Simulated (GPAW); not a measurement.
# Angle-resolved view of monolayer ZrBrN, part 3 of 4

How far below the vacuum do the levels of monolayer ZrBrN lie, and where along the normal do they sit?

GPAW 26.7.0; DFT, PBEsol, PAW datasets of GPAW, plane waves, scalar-relativistic.

So far, ionisation potential, upper face (eV): step 3 (relaxation) 6.14.

### Step 4. Layer-resolved bands, DOS and potential

The main run: bands along the zone's path, the DOS and the planar potential.

run.py

```python
import json
import numpy as np
from ase import Atoms
from ase.parallel import paropen
from gpaw import GPAW, PW, FermiDirac, Mixer, MixerDif, setup_paths

setup_paths.insert(0, '.')
atoms = Atoms(['Br', 'Zr', 'N', 'N', 'Zr', 'Br'],
              cell=[[3.515605, -1e-05, 0.0], [-1.757811, 3.044599, 0.0], [0.0, 0.0, 21.555179]],
              scaled_positions=[[-3e-06, 2e-06, 0.654374], [0.333331, 0.666668, 0.561833], [0.666663, 0.333336, 0.540171], [0.333337, 0.666664, 0.459829], [0.666669, 0.333332, 0.438167], [3e-06, -2e-06, 0.345626]],
              pbc=(True, True, True))
params = dict(mode=PW(500),
              xc='PBEsol',
              kpts={'size': (12, 12, 1), 'gamma': True},
              occupations=FermiDirac(0.02),
              nbands=-8,
              maxiter=200,
              txt='gs.txt',
              mixer=Mixer(0.05, 8, 80))
atoms.calc = calc = GPAW(**params)
atoms.get_potential_energy()
ef = calc.get_fermi_level()
nk, ns = len(calc.get_ibz_k_points()), calc.get_number_of_spins()
out = dict(free=atoms.get_potential_energy(force_consistent=True), ef=ef, nel=calc.get_number_of_electrons(), cell=atoms.cell[:], frac=atoms.get_scaled_positions(wrap=False),
           eig=[[calc.get_eigenvalues(k, s) for k in range(nk)] for s in range(ns)], forces=atoms.get_forces(apply_constraint=False))
out['v'] = calc.get_electrostatic_potential().mean(axis=(0, 1))
out['site_potential'] = calc.get_atomic_electrostatic_potentials()
dos = calc.dos(shift_fermi_level=False)
e = ef + np.arange(-30, 12, 0.05)
out['e'], out['dos'] = e - ef, dos.raw_dos(e, width=0.12)
kpts = [[0.333333, 0.333333, 0.0], [0.316667, 0.316667, 0.0], [0.3, 0.3, 0.0], [0.283333, 0.283333, 0.0], ..., [0.35, 0.3, 0.0]]  # list cut here
bands = calc.fixed_density(kpts=kpts, symmetry='off', txt='bands.txt', convergence={'bands': -2})
out['band_e'] = [[bands.get_eigenvalues(k, s) for k in range(len(kpts))] for s in range(ns)]
bands.write('bands.gpw', mode='all')
with paropen('out.json', 'w') as f:
    json.dump(out, f, default=lambda a: a.tolist())
```

On the command line:

```sh
$ gpaw-setup -f PBEsol Br > setup.log
$ gpaw-setup -f PBEsol Zr > setup.log
$ gpaw-setup -f PBEsol N > setup.log
$ OMP_NUM_THREADS=1 mpirun -n 4 gpaw python run.py > run.log
```

Numbers of over 12 decimals in the logs are rounded to 6 here.

The log of the run:

```text
__  _  _
 | _ |_)|_||  |
 |__||  | ||/\| - 26.7.0

units:  Angstrom and eV
cores:  4
OpenMP: True

Versions:

Paths:

Git-hashes:

OMP_NUM_THREADS: 1

Environment variables:
  GPAW_CPUPY:          False
  GPAW_DEBUG:          False
  GPAW_MPI_BACKEND:    cgpaw
  GPAW_MPI_OPTIONS:    None
  GPAW_NO_C_EXTENSION: False
  GPAW_NO_GPU_MPI:     False
  GPAW_TRACE:          False
  GPAW_USE_GPUS:       False

Input parameters:
  mode=PW(ecut=500.0),
  kpts=MonkhorstPack(size=(12, 12, 1), gamma=True),
  maxiter=200,
  mixer=Pulay(name='pulay', nmaxold=8, beta=0.05, weight=80, sigma=0.015, g_ss=None),
  nbands=-8,
  occupations=Occupations(name='fermi-dirac', width=0.02, fixmagmom=False),
  xc=XC(name='PBEsol')

Diagonalizing LCAO Hamiltonian
Converting LCAO to pw mode

       Br
         Zr
            N

         N
            Zr

       Br

Atoms  # Å, Bohr magnetons
|   | symbol |         x |         y |         z |    initial magnetic moments |
|---|--------|-----------|-----------|-----------|-----------------------------|
| 0 |     Br | -0.000014 |  0.000006 | 14.105149 | ( 0.0000,  0.0000,  0.0000) |
| 1 |     Zr | -0.000016 |  2.029733 | 12.110411 | ( 0.0000,  0.0000,  0.0000) |
| 2 |      N |  1.757782 |  1.014868 | 11.643483 | ( 0.0000,  0.0000,  0.0000) |
| 3 |      N |  0.000012 |  2.029721 |  9.911696 | ( 0.0000,  0.0000,  0.0000) |
| 4 |     Zr |  1.757810 |  1.014856 |  9.444768 | ( 0.0000,  0.0000,  0.0000) |
| 5 |     Br |  0.000014 | -0.000006 |  7.450030 | ( 0.0000,  0.0000,  0.0000) |

Unit cell  # Å
| periodic |         x |         y |         z |   lengths |     angles |
|----------|-----------|-----------|-----------|-----------|------------|
|      yes |  3.515605 | -0.000010 |  0.000000 |  3.515605 |  90.000000 |
|      yes | -1.757811 |  3.044599 |  0.000000 |  3.515606 |  90.000000 |
|      yes |  0.000000 |  0.000000 | 21.555179 | 21.555179 | 120.000317 |

Number of symmetries: 2
Symmetry operations  # r_c * U_cc + t_c -> r_c
|   | kind |            matrix            |
|---|------|------------------------------|
| 0 |  E   |  1, 0, 0,  0, 1, 0,  0, 0, 1 |
| 1 |  i   | -1, 0, 0,  0,-1, 0,  0, 0,-1 |

BZ-sampling:
  Number of BZ points: 144
  Number of IBZ points: 74

  Monkhorst-Pack size: [12, 12, 1]
  Monkhorst-Pack shift: [0.041667, 0.041667, 0.0]

K-points  # in reciprocal-cell coordinates
|     |                                coordinates |     weight |
|-----|--------------------------------------------|------------|
|   0 | ( -0.00000000,  -0.00000000,   0.00000000) | 0.00694444 |
|   1 | ( -0.00000000,   0.08333333,   0.00000000) | 0.01388889 |
|   2 | ( -0.00000000,   0.16666667,   0.00000000) | 0.01388889 |
|   3 | ( -0.00000000,   0.25000000,   0.00000000) | 0.01388889 |
|   4 | ( -0.00000000,   0.33333333,   0.00000000) | 0.01388889 |
|   5 | ( -0.00000000,   0.41666667,   0.00000000) | 0.01388889 |
|   6 | ( -0.00000000,   0.50000000,   0.00000000) | 0.00694444 |
|   7 | (  0.08333333,  -0.41666667,   0.00000000) | 0.01388889 |
|   8 | (  0.08333333,  -0.33333333,   0.00000000) | 0.01388889 |
|   9 | (  0.08333333,  -0.25000000,   0.00000000) | 0.01388889 |
| ... |                                            |            |
|  73 | (  0.50000000,   0.50000000,   0.00000000) | 0.00694444 |

Plane wave coefficients: 5901
Cutoff: 500.0 eV

Spin-components: 1 (collinear spins)
Bands:           32
Projectors:      32
Spin-degeneracy: 2
Datatype:        complex128

  Storage: CPU
  Wave functions: 221_228_032 bytes (55_307_008 per core)
  Projectors: 214_314_656 bytes (53_578_664 per core)

Parallelization:
  kpt:    4
  domain: 1
  band:   1

Density:
  Valence electrons: 48.0
  Components: 1
  Grid points: [ 20  20 112]
  Charge: 0.0  # |e|

Potential:
  Grid points: [ 20  20 112]

species:
  Br:
    name:    Bromine
    Z:       35.0
    valence: 7
    core:    28
    charge:  0.0  # [|e|]
    compensation charges:
      type: gauss
      rc: 0.35  # [Å]
      lmax: 2
    cutoffs:
      filter: 1.98  # [Å]
      core: 2.38  # [Å]
    projectors
    | kind |    occ | energy [eV] | rcut [Å] |
    |------|--------|-------------|----------|
    |   4s |  2.000 |     -20.120 |    1.111 |
    |   4p |  5.000 |      -7.856 |    1.111 |
    |    s |        |       7.091 |    1.111 |
    |    p |        |      19.355 |    1.111 |
    |    d |        |       0.000 |    1.111 |

    Using partial waves for Br as LCAO basis

  Zr:
    name:    Zirconium
    Z:       40.0
    valence: 12
    core:    28
    charge:  0.0  # [|e|]
    compensation charges:
      type: gauss
      rc: 0.40  # [Å]
      lmax: 2
    cutoffs:
      filter: 2.39  # [Å]
      core: 1.59  # [Å]
    projectors
    | kind |    occ | energy [eV] | rcut [Å] |
    |------|--------|-------------|----------|
    |   4s |  2.000 |     -54.429 |    1.323 |
    |   5s |  2.000 |      -4.463 |    1.323 |
    |   4p |  6.000 |     -32.434 |    1.334 |
    |   5p |  0.000 |      -1.454 |    1.334 |
    |   4d |  2.000 |      -3.613 |    1.244 |
    |    d |        |      23.598 |    1.244 |

    Using partial waves for Zr as LCAO basis

  N:
    name:    Nitrogen
    Z:       7.0
    valence: 5
    core:    2
    charge:  0.0  # [|e|]
    compensation charges:
      type: gauss
      rc: 0.18  # [Å]
      lmax: 2
    cutoffs:
      filter: 1.11  # [Å]
      core: 0.96  # [Å]
    projectors
    | kind |    occ | energy [eV] | rcut [Å] |
    |------|--------|-------------|----------|
    |   2s |  2.000 |     -18.455 |    0.603 |
    |   2p |  3.000 |      -7.035 |    0.529 |
    |    s |        |       8.756 |    0.603 |
    |    p |        |      20.177 |    0.529 |
    |    d |        |       0.000 |    0.577 |

    Using partial waves for N as LCAO basis

Reference energy: -340338.355068  # eV

eigensolver:
  PPCG
  Converge bands: occupied
  niter=2

density mixing:
  Pulay-Mixer
  Linear mixing parameters: 0.05
  Old densities: 8
  Fourier metric: weight=80, sigma=0.015

occupation numbers:
  Fermi-Dirac:
    width: 0.0200  # eV

poisson solver:
  ecut: 4000.0  # eV

xc functional:
  name: PBEsol with 2 nearest neighbor stencil

Initialization done in: 7.016 s

convergence criteria:
- Maximum [total energy] change in last 3 cyles: 0.0005 eV / valence electron
- Maximum integral of absolute [dens]ity change: 0.0001 electrons / valence electron
- Maximum integral of absolute [eigenst]ate change: 4e-08 eV^2 / valence electron
maximum number of iterations: 200

SCF iterations
|iter     |     time |      energy | eigst |  dens |
|---------|----------|-------------|-------|-------|
|iter:   1|       0s |  -52.733640 | +0.23 |       |
|iter:   2|       6s |  -50.499275 | -0.95 | -0.90 |
|iter:   3|      11s |  -46.362774 | -0.15 | -0.97 |
|iter:   4|      17s |  -46.235425 | -1.50 | -1.34 |
|iter:   5|      23s |  -46.124471 | -1.73 | -1.41 |
|iter:   6|      29s |  -46.154338 | -1.72 | -1.57 |
|iter:   7|      34s |  -46.088402 | -1.83 | -1.75 |
|iter:   8|      40s |  -46.088958 | -3.45 | -2.20 |
|iter:   9|      46s |  -46.098013c| -2.61 | -2.21 |
|iter:  10|      52s |  -46.086727c| -2.86 | -2.25 |
|iter:  11|      57s |  -46.086281c| -3.83 | -2.82 |
|iter:  12|      63s |  -46.086233c| -5.28 | -2.94 |
|iter:  13|      69s |  -46.086053c| -4.16 | -2.96 |
|iter:  14|      75s |  -46.086051c| -5.44 | -3.58 |
|iter:  15|      81s |  -46.086051c| -6.20 | -3.69 |
|iter:  16|      86s |  -46.086050c| -6.61 | -3.92 |
|iter:  17|      92s |  -46.086051c| -6.78 | -4.32c|
|iter:  18|      98s |  -46.086051c| -7.74c| -4.32c|

Converged in 18 steps
SCF loop duration: 103.916 s (5.773 s/step)
Energy contributions relative to reference atoms: (reference = -340338.355068)

Energy contributions:
  Kinetic:          44.417872
  Coulomb:         -45.932293
  Zero:              0.308861
  External:          0.000000
  Xc:              -44.880491
  Entropy:          -0.000000
  Spinorbit:         0.000000
  ----------------------------
  Free energy:     -46.086051
  Extrapolated:    -46.086051

dipole moment: (-0.000002, -0.000003, -0.000024)  # |e|*Ang

Fermi level: 0.631
Eigenvalues  # (at kpt = [-0.000, -0.000, 0.000])
| band index |      eig [eV] | occ [0-2] |
|------------|---------------|-----------|
|          0 |       -48.477 |     2.000 |
|        ... |               |           |
|         16 |        -4.083 |     2.000 |
|         17 |        -4.004 |     2.000 |
|         18 |        -3.068 |     2.000 |
|         19 |        -0.949 |     2.000 |
|         20 |        -0.949 |     2.000 |
|         21 |        -0.848 |     2.000 |
|         22 |        -0.848 |     2.000 |
|         23 |        -0.468 |     2.000 |
|         24 |         2.275 |     0.000 |
|         25 |         2.275 |     0.000 |
|         26 |         3.031 |     0.000 |
|         27 |         3.277 |     0.000 |
|         28 |         3.277 |     0.000 |
|         29 |         3.515 |     0.000 |
|         30 |         4.763 |     0.000 |
|         31 |         5.651 |     0.000 |

Gap: 1.687 eV
Transition (v -> c):
  (s=0, k=11, n=23, [0.08, -0.08, 0.00]) -> (s=0, k=52, n=24, [0.33, 0.33, 0.00])
Direct/indirect transitions are different
Direct gap: 2.182 eV
Transition at: (s=0, k=52, n=23, [0.33, 0.33, 0.00])

Forces  # eV/Ang
|        x |        y |        z |
|----------|----------|----------|
|  0.00000 | -0.00001 | -0.00807 |  # Br   0
| -0.00004 |  0.00003 |  0.02871 |  # Zr   1
|  0.00002 |  0.00000 |  0.02101 |  # N    2
| -0.00002 | -0.00000 | -0.02101 |  # N    3
|  0.00004 | -0.00003 | -0.02871 |  # Zr   4
| -0.00000 |  0.00001 |  0.00807 |  # Br   5

Force computation time: 0.643  # s

timing:  # [seconds]
  Total:  192.278  # ━━━━━━━━━━━━━━━━━━━━━━━━━━━━━━━━━━━━━━━━━━━━━━━━━━━━━━━━
  Init:     6.491  # ━━
  SCF:    103.916  # ━━━━━━━━━━━━━━━━━━━━━━━━━━━━━━╸
  Forces:   0.643  #

Max RSS: 419.191  # MiB
```

Run time: 3.2 min. Hardware: 4 MPI ranks of Arm Neoverse V1, shared host.

This step gave:

| Quantity | Value |
| --- | --- |
| free energy | -46.09 eV |
| Fermi energy | 0.6309 eV |
| gap on the k-mesh | 1.687 eV |
| ionisation potential, upper face | 6.105 eV |
| ionisation potential, lower face | 6.105 eV |
| gap on the path | 1.670 eV |

A(k,E), total over k along the path and E. Zero: valence-band maximum.

Ten even steps from '0' (0.06 eV⁻¹) to '9' (5.34 eV⁻¹), each cell a mean:
```
111345554347775334444434421111
000233334444443334455555321000
112222233455445553210001211211
211200000111221100000000012112
122000000000000000000000000221
100000000000000000000000000001
000000000000000000000000000000
000000000000000000000000000000
000000012234443320000000000000
222212222469996443321111112222
011222244452125444445566654210
444565432410001432346887643344
456667666210000256565222255554
643333552222222225522322234446
676333345421112355432356655786
656766532357775322466665566556
444455445666766666567543344554
554555555555555543211122222245
001000111100000012222111112210
000000000000000000000122210000
000000000000000000000000000000
000000000000000000000000000000
```
Columns: k along the path (Å⁻¹) from 0 to 2.82; rows upwards: E (eV) from -6.62 to 4.08.

A(k,E), top over k along the path and E. Zero: valence-band maximum.

Ten even steps from '0' (0.01 eV⁻¹) to '9' (2.42 eV⁻¹), each cell a mean:
```
001122222123432112211111110000
000011112112221111222111100000
000000111222222221100000000000
000000000000100000000000000000
000000000000000000000000000000
000000000000000000000000000000
000000000000000000000000000000
000000000000000000000000000000
000000001122322110000000000000
000001112469996432110000000000
000011234452125444433221111000
112333322410001331234555522111
123445445200000154333211243221
322332332122222223211221223323
665222222211111222321123333576
545544310112322100233333334345
122332111111111112235432222321
332221111111111111100122221123
000000000000000000000000001100
000000000000000000000011100000
000000000000000000000000000000
000000000000000000000000000000
```
Columns: k along the path (Å⁻¹) from 0 to 2.82; rows upwards: E (eV) from -6.62 to 4.08.

A(k,E), middle over k along the path and E. Zero: valence-band maximum.

Ten even steps from '_' (0.03 eV⁻¹) to '@' (2.93 eV⁻¹), each cell a mean:
```
____..::==****++==--==******==----======++++====++--....____
______::================++==========++****######==--::______
..::--::--------==++++++++++++++++==::....__....--::::--::..
::::..--..________....::::::....__________________::--..::::
::----______________________________________________..----::
::..____________________________________________________..::
____________________________________________________________
____________________________________________________________
________________..::::------::::..__________________________
======--::::::::..................::::::..........::--======
....::::::........__..______..____....::==++##%%%%##++--....
++====++++==::..__..__________....__..::==++======----====++
==++++====++==--::..____________::--==++==....__..::--++++==
++--::....::----..................--==::............::--==**
::::::::::::..--++==::......::--++==::::::--++****==----::::
::::============--++**%%%%%%##++----++******++++++++++--::::
====----======++##@@@@@@@@@@@@@@@@%%**++==--::::::::--==++++
----==++************####**####**++==::....__________....::--
__________............______......::------::..____..::::..__
__________________________________________..::::::..________
____________________________________________________________
____________________________________________________________
```
Columns: k along the path (Å⁻¹) from 0 to 2.82; rows upwards: E (eV) from -6.62 to 4.08.

Peaks of A(k,E) at the labelled points: for each region the eleven nearest the zero at most, each over 6 % of that point's highest, and the highest may be left out; weight and spread sum the levels within three half widths or 0.3 eV, so near peaks share levels. Peaks of the spectral function, the first 40 of 68 rows:

```
point  weight on  E (eV)  A (1/eV)  weight near the peak  rms spread of levels (eV)
    K      total   -4.37     4.589                     2                          0
    K      total   -3.85     3.042                     3                      0.211
    K      total   -3.41     4.969                     2                          0
    K      total   -2.85     4.973                     2                      0.021
    K      total   -2.37     4.947                     2                          0
    K      total   -1.69      4.59                     2                          0
    K      total   -0.49     2.276                     1                          0
    K      total    1.69     2.233                     1                          0
    K      total    2.61     2.242                     1                          0
    K        top   -4.37     1.409                 0.629                          0
    K        top   -3.41     2.178                 0.939                          0
    K        top   -2.85     2.065                 0.889                      0.021
    K        top   -2.37      0.92                 0.317                          0
    K        top   -1.69     0.855                 0.365                          0
    K        top    1.69     0.241                 0.104                          0
    K        top    2.61     0.301                 0.131                          0
    K     middle   -4.37     1.772                 0.743                          0
    K     middle   -3.87      2.19                 0.935                          0
    K     middle   -2.83     0.848                 0.222                      0.021
    K     middle   -2.37     3.106                 1.366                          0
    K     middle   -1.69     2.879                  1.27                          0
    K     middle   -0.49     2.103                 0.951                          0
    K     middle    1.69     1.751                 0.792                          0
    K     middle    2.61     1.639                 0.738                          0
    Γ      total   -4.19     6.051                     3                      0.057
    Γ      total   -3.61     6.449                     3                      0.037
    Γ      total   -2.61     2.377                     1                          0
    Γ      total   -0.43     7.893                     5                      0.178
    Γ      total   -0.03     3.173                     3                      0.179
    Γ      total    2.73     4.477                     2                          0
    Γ      total    3.73     5.529                     4                      0.171
    Γ        top   -4.25     0.615                 0.298                       0.06
    Γ        top   -3.57     1.157                 0.542                      0.034
    Γ        top   -2.61     0.869                 0.384                          0
    Γ        top   -0.43     3.607                 2.031                      0.126
    Γ        top    2.73     0.908                 0.402                          0
    Γ        top    3.75     1.351                 0.933                      0.161
    Γ     middle   -4.19     4.871                 2.404                      0.054
    Γ     middle   -3.63      4.32                 1.915                      0.023
    Γ     middle   -2.61     0.639                 0.233                          0
```

The planar mean, electrostatic potential oscillates, so the rows of the table below give means over windows of 1 Å about each position, cut where the curve ends. Its maxima inside the range that stand out by 2 % of the span (Å: eV): 8.4: -0.846, 10.8: 1.25, 13.2: -0.846. Its minima: 7.5: -13.6, 9.7: -21.0, 11.8: -21.0, 14.0: -13.6.

From the valence-band maximum. The planar mean, electrostatic potential by z; means over each step:

z (Å), planar mean, electrostatic potential (eV) and a bar from the least value:
```
        0        6.1 ##############################
        1        6.1 ##############################
        2        6.1 ##############################
        3        6.1 ##############################
        4        6.1 ##############################
        5        6.1 ##############################
        6        5.4 #############################
        7       -5.0 ################
        8       -5.4 ################
        9      -10.5 ##########
       10      -13.5 ######
       11       -2.4 ###################
       12      -18.2 
       13       -3.7 ##################
       14       -9.6 ###########
       15        2.0 #########################
       16        5.9 ##############################
       17        6.1 ##############################
       18        6.1 ##############################
       19        6.1 ##############################
       20        6.1 ##############################
       21        6.1 ##############################
```

(Continued in part 4 of 4.)

[Logs are printed without paths, hosts, clocks, repeated set-up lines and the standing remarks that a program may print on its own settings, such as how far it seeks lower states.]

[Hosts, paths, dates, database ids (printed as entryN), source tags and the programs' standing remarks are cut or masked in the printed files.]

[Maps of the electrostatic potential energy from the unnamed code leave out the sawtooth potential of an applied field or a dipole correction, so their vacuum need not be flat; work functions include it.]
